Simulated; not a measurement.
**A Hubbard U under G0W0: Ga2O3 (C2/m)**

Wanted: the sensitivity of G0W0 for Ga2O3 (C2/m) to the U on Ga d.

Method: G0W0 on a series of starts, plane waves, PAW.

**Experimental background.**

- Gap 4.65 eV: direct optical gap from Tauc extrapolation, as-deposited; optical transmittance, Tauc plot; film (polycrystalline sputtered film, about 164 nm, on sapphire, not annealed) on Al2O3 (0006) (“Effects of Post Annealing on Electrical Performance of Polycrystalline Ga2O3 Photodetector on Sapphire”, 2020, pmc:7206477).

- Gap 4.5 eV: optical absorption edge from ellipsometry; spectroscopic ellipsometry; film (oxidised 75 nm GaSe layer, annealed at 800 C in oxygen) on Al2O3 (“Thin Ga2O3 Layers by Thermal Oxidation of van der Waals GaSe Nanostructures for Ultraviolet Photon Sensing”, 2024, pmc:11320379).

- Gap 4.88 eV: optical direct gap from Tauc plot; optical transmission, Tauc plot; film (as-deposited 50 nm PLD film, (-201) oriented) on c-plane sapphire (“beta-phase (AlxGa1-x)2O3 thin film with Al composition more than 70%”, 2020, arxiv:2005.05799).

- Gap 5.01 eV: direct optical gap from Tauc plot, as-grown; optical transmittance, Tauc extrapolation; film (RF-sputtered film deposited at room temperature, 120 nm, not annealed, poorer crystallinity) on 4H-SiC (“Influence of Annealing Atmosphere on the Characteristics of Ga2O3/4H-SiC n-n Heterojunction Diodes”, 2020, pmc:7013600).

- Gap 5.135 eV: direct optical gap from Tauc plot, annealed film; UV-Vis absorption, Tauc plot; 300 K; film (RF sputtered on (0001) sapphire, annealed in air at 800 C, about 123 nm thick) (“High-Performance Deep Ultraviolet Photodetector Based on NiO/β-Ga2O3 Heterojunction”, 2020, pmc:7036083).

This is a selection; 6 further reports are not listed.

This is a report of a sequence of runs, with most program output left out.

## 1. Set-up

The structure is monoclinic, space group C2/m (No. 12). Conventional cell: a = 12.214 Å, b = 3.037 Å, c = 5.798 Å, α = 90.00°, β = 103.83°, γ = 90.00°. Ga has 4 O at 1.83 to 1.86 Å nearest. Nearest to Ga lie 6 O at 1.94 to 2.07 Å. Nearest to O lie 3 Ga at 1.83 to 1.94 Å. O has 4 Ga at 1.86 to 2.07 Å nearest. Nearest to O lie 3 Ga at 1.83 to 1.94 Å. Farther neighbours and most contacts between anions are not listed.

The cell and positions come from the Crystallography Open Database and are kept as given unless a step says otherwise.

## 2. Start PBE

Now the one-shot GW correction: screening in the RPA, then the self-energy of the levels asked for. This step takes PAW set soft_1 files.

This step: G0W0 on PBE, plane waves, PAW; PAW set soft_1.

File input.yaml:

```yaml
crystal:
  lattice:
    - [6.107, -1.51855, 0.0]
    - [6.107, 1.51855, 0.0]
    - [-1.3859888959, 0.0, 5.630008738]
  atoms:
    - { symbol: Ga, position: [0.0905, 0.0905, 0.7946] }
    - { symbol: Ga, position: [0.9095, 0.9095, 0.2054] }
    - { symbol: Ga, position: [0.65866, 0.65866, 0.31402] }
    - { symbol: Ga, position: [0.34134, 0.34134, 0.68598] }
    - { symbol: O, position: [0.1645, 0.1645, 0.1098] }
    - { symbol: O, position: [0.8355, 0.8355, 0.8902] }
    - { symbol: O, position: [0.1733, 0.1733, 0.5632] }
    - { symbol: O, position: [0.8267, 0.8267, 0.4368] }
    - { symbol: O, position: [0.4959, 0.4959, 0.2566] }
    - { symbol: O, position: [0.5041, 0.5041, 0.7434] }
kpoints:
  mp_grid: { grid: [4, 4, 2] }
hamiltonian:
  xc: pbe
  pseudopotentials: { kind: paw, paw: { folder: soft_1 } }
scf:
  occupations: { method: fixed }
gw:
  n_empty_bands: 435
  ecut_chi: 150.0
  qp_bands: [v3, c3]
  qp_kpoints: band_edges
  screening: { model: contour_deformation }
```

Launch:

```
$ dft run input.yaml --threads 2 --pin off --max-ram 73728MiB --backend cuda --events-out ev --progress --plain --runs-dir out --devices 1 --max-vram 13GiB
```

Wall time 24 s (1 × NVIDIA H100 80GB HBM3 (shared by 6 runs) with 2 threads of AMD EPYC 7R13 (Zen 3), shared host); peak memory 1.8 GiB; 36 s of CPU time.

Numbers from this step:

```
bands summed                                 : 479
RPA ε∞ on this mesh (eigenvalues)            : 3.953, 4.176, 4.408
plane waves in the screening matrix          : 435
q-points in the mesh                         : 32
G0W0 gap on the mesh                         : 4.211 eV
k of the valence top                         : -0.5, -0.5, -0.5
k of the conduction bottom                   : 0, 0, 0
starting gap on the mesh                     : 2.443 eV
Z at the valence top                         : 0.7601
Z at the conduction bottom                   : 0.8263
least direct G0W0 gap on the computed points : 4.237 eV
```

The gap on the mesh goes from 2.44 eV to 4.21 eV, a correction of +1.77 eV. Between the two edge states, bare exchange in place of the xc potential would open the gap by 10.34 eV, and correlation takes back 8.58 eV.

## 3. Start PBE+U(Ga-d,1)

A Hubbard term shifts the chosen shell in the start, and with it the screening and the orbitals.

This step: G0W0 on PBE+U, plane waves, PAW; PAW set soft_1.

Changes to input.yaml since step 2:

```diff
@@ -20,2 +20,5 @@
   xc: pbe
+  hubbard:
+    projectors: ortho-atomic
+    sites: [{ species: Ga, l: d, u_eff: 1.0 }]
   pseudopotentials: { kind: paw, paw: { folder: soft_1 } }
```

Wall time 21 s (1 × NVIDIA H100 80GB HBM3 (shared by 6 runs) with 2 threads); peak memory 1.8 GiB; 28 s of CPU time.

This step gave:

```
bands summed                                 : 479
RPA ε∞ on this mesh (eigenvalues)            : 3.946, 4.169, 4.399
plane waves in the screening matrix          : 435
q-points in the mesh                         : 32
G0W0 gap on the mesh                         : 4.216 eV
k of the valence top                         : -0.5, -0.5, -0.5
k of the conduction bottom                   : 0, 0, 0
starting gap on the mesh                     : 2.446 eV
Z at the valence top                         : 0.7602
Z at the conduction bottom                   : 0.8265
least direct G0W0 gap on the computed points : 4.241 eV
```

Against the run with 4×4×2 mesh, 435 empty bands, screening to 150 eV, PAW set soft_1 files on PBE, the gap moves by +0.005 eV.

## 4. Start PBE+U(Ga-d,4)

Changes to input.yaml since step 3:

```diff
@@ -22,3 +22,3 @@
     projectors: ortho-atomic
-    sites: [{ species: Ga, l: d, u_eff: 1.0 }]
+    sites: [{ species: Ga, l: d, u_eff: 4.0 }]
   pseudopotentials: { kind: paw, paw: { folder: soft_1 } }
```

Wall time 19 s (1 × NVIDIA H100 80GB HBM3 (shared by 6 runs) with 2 threads); peak memory 1.8 GiB.

Numbers from this step:

* bands summed: 479
* RPA ε∞ on this mesh (eigenvalues): 3.929, 4.150, 4.376
* plane waves in the screening matrix: 435
* G0W0 gap on the mesh: 4.229 eV
* k of the valence top: -0.5, -0.5, -0.5
* k of the conduction bottom: 0, 0, 0
* starting gap on the mesh: 2.452 eV
* least direct G0W0 gap on the computed points: 4.255 eV

Against the run with 4×4×2 mesh, 435 empty bands, screening to 150 eV, PAW set soft_1 files on PBE+U(Ga-d,1), the gap moves by +0.014 eV.

## 5. Start PBE+U(Ga-d,10)

Changes to input.yaml since step 4:

```diff
@@ -22,3 +22,3 @@
     projectors: ortho-atomic
-    sites: [{ species: Ga, l: d, u_eff: 4.0 }]
+    sites: [{ species: Ga, l: d, u_eff: 10.0 }]
   pseudopotentials: { kind: paw, paw: { folder: soft_1 } }
```

It took 20 s on 1 × NVIDIA H100 80GB HBM3 (shared by 6 runs) with 2 threads; peak memory 1.8 GiB; 27 s of CPU time.

This step gave:

```yaml
bands_summed: 479
rpa_eps_infinity_on_this_mesh_eigenvalues: 3.901, 4.120, 4.340
plane_waves_in_the_screening_matrix: 435
g0w0_gap_on_the_mesh: 4.255 eV
k_of_the_valence_top: -0.5, -0.5, -0.5
k_of_the_conduction_bottom: 0, 0, 0
starting_gap_on_the_mesh: 2.462 eV
least_direct_g0w0_gap_on_the_computed_points: 4.283 eV
```

Against the run with 4×4×2 mesh, 435 empty bands, screening to 150 eV, PAW set soft_1 files on PBE+U(Ga-d,4), the gap moves by +0.03 eV.

## 6. The series

All with 4×4×2 mesh, 435 empty bands, screening to 150 eV, PAW set soft_1 files. Times are wall times on 1 × NVIDIA H100 80GB HBM3 (shared by 6 runs) with 2 threads of AMD EPYC 7R13 (Zen 3), shared host, good to a factor of about two.

```tsv
U on Ga d (eV)	starting gap (eV)	G0W0 gap (eV)	shift (eV)	mean RPA ε∞	time
0	2.44	4.21	+1.77	4.18	24 s
1	2.45	4.22	+1.77	4.17	21 s
4	2.45	4.23	+1.78	4.15	19 s
10	2.46	4.25	+1.79	4.12	20 s
```

## 7. What came out

| Property | Result |
| --- | --- |
| PBE | start 2.44 eV, G0W0 4.21 eV |
| PBE+U(Ga-d,1) | start 2.45 eV, G0W0 4.22 eV |
| PBE+U(Ga-d,4) | start 2.45 eV, G0W0 4.23 eV |
| PBE+U(Ga-d,10) | start 2.46 eV, G0W0 4.25 eV |
| known limits | not at the basis limit; no spin-orbit coupling; coarse k mesh |

From 0 to 10 eV the starting gap changes by +0.02 eV and the G0W0 gap by +0.04 eV, while the mean ε∞ goes from 4.18 to 4.12. The correction stays positive over the whole series, so no start here reproduces itself. Against experiment, by G0W0@PBE: the direct gap of 4.24 eV lies −0.41 eV from the measured 4.65 eV (direct, on Al2O3 (0006), 2020); the gap of 4.21 eV lies −0.29 eV from the measured 4.5 eV (optical, on Al2O3, 2024); the direct gap of 4.24 eV lies −0.64 eV from the measured 4.88 eV (direct, on c-plane sapphire, 2020); the direct gap of 4.24 eV lies −0.77 eV from the measured 5.01 eV (direct, on 4H-SiC, 2020); the direct gap of 4.24 eV lies −0.90 eV from the measured 5.135 eV (direct, 300 K, 2020). An exciton line or allowed optical edge lies below the quasiparticle gap by the binding energy; a forbidden edge can push the onset above it. The fundamental gap at the top of the series is 4.25 eV. These are gaps on a coarse mesh. The calculation has static nuclei and no excitons; a measured gap holds zero-point and thermal motion, which mostly lowers it. Against the values above the computed gap that would widen the miss. Too strong a screening could explain it: the start's gap is only 2.44 eV, the mesh is coarse, and one shot does not repair that. Bands and cutoff are finite, so the gap is not at the basis limit. The miss can reach some tenths of an eV and take either sign; the mesh is an error of its own. The 4×4×2 mesh is coarse for this cell (its supercell is 12 Å along the shortest edge). The RPA ε∞ on it, from the PBE start, is 3.95, 4.18 and 4.41; such meshes misread the long-range screening, most where the gap is narrow. The many-body steps are scalar-relativistic: spin-orbit coupling is not in them.

[Paths, hosts, dates, memory and timing lines, banners, echoed tables and standing remarks are left out of the program output.]

[Logs are printed without paths, hosts, clocks, repeated set-up lines and the standing remarks that a program may print on its own settings, such as how far it seeks lower states.]

[Runs of the session that timed out or met a known fault of the program may be left out.]

[Cells called generated may have been cut or substituted from an entry of the Crystallography Open Database or the Materials Project.]

[Hosts, paths, dates, database ids (printed as entryN), source tags and the programs' standing remarks are cut or masked in the printed files.]
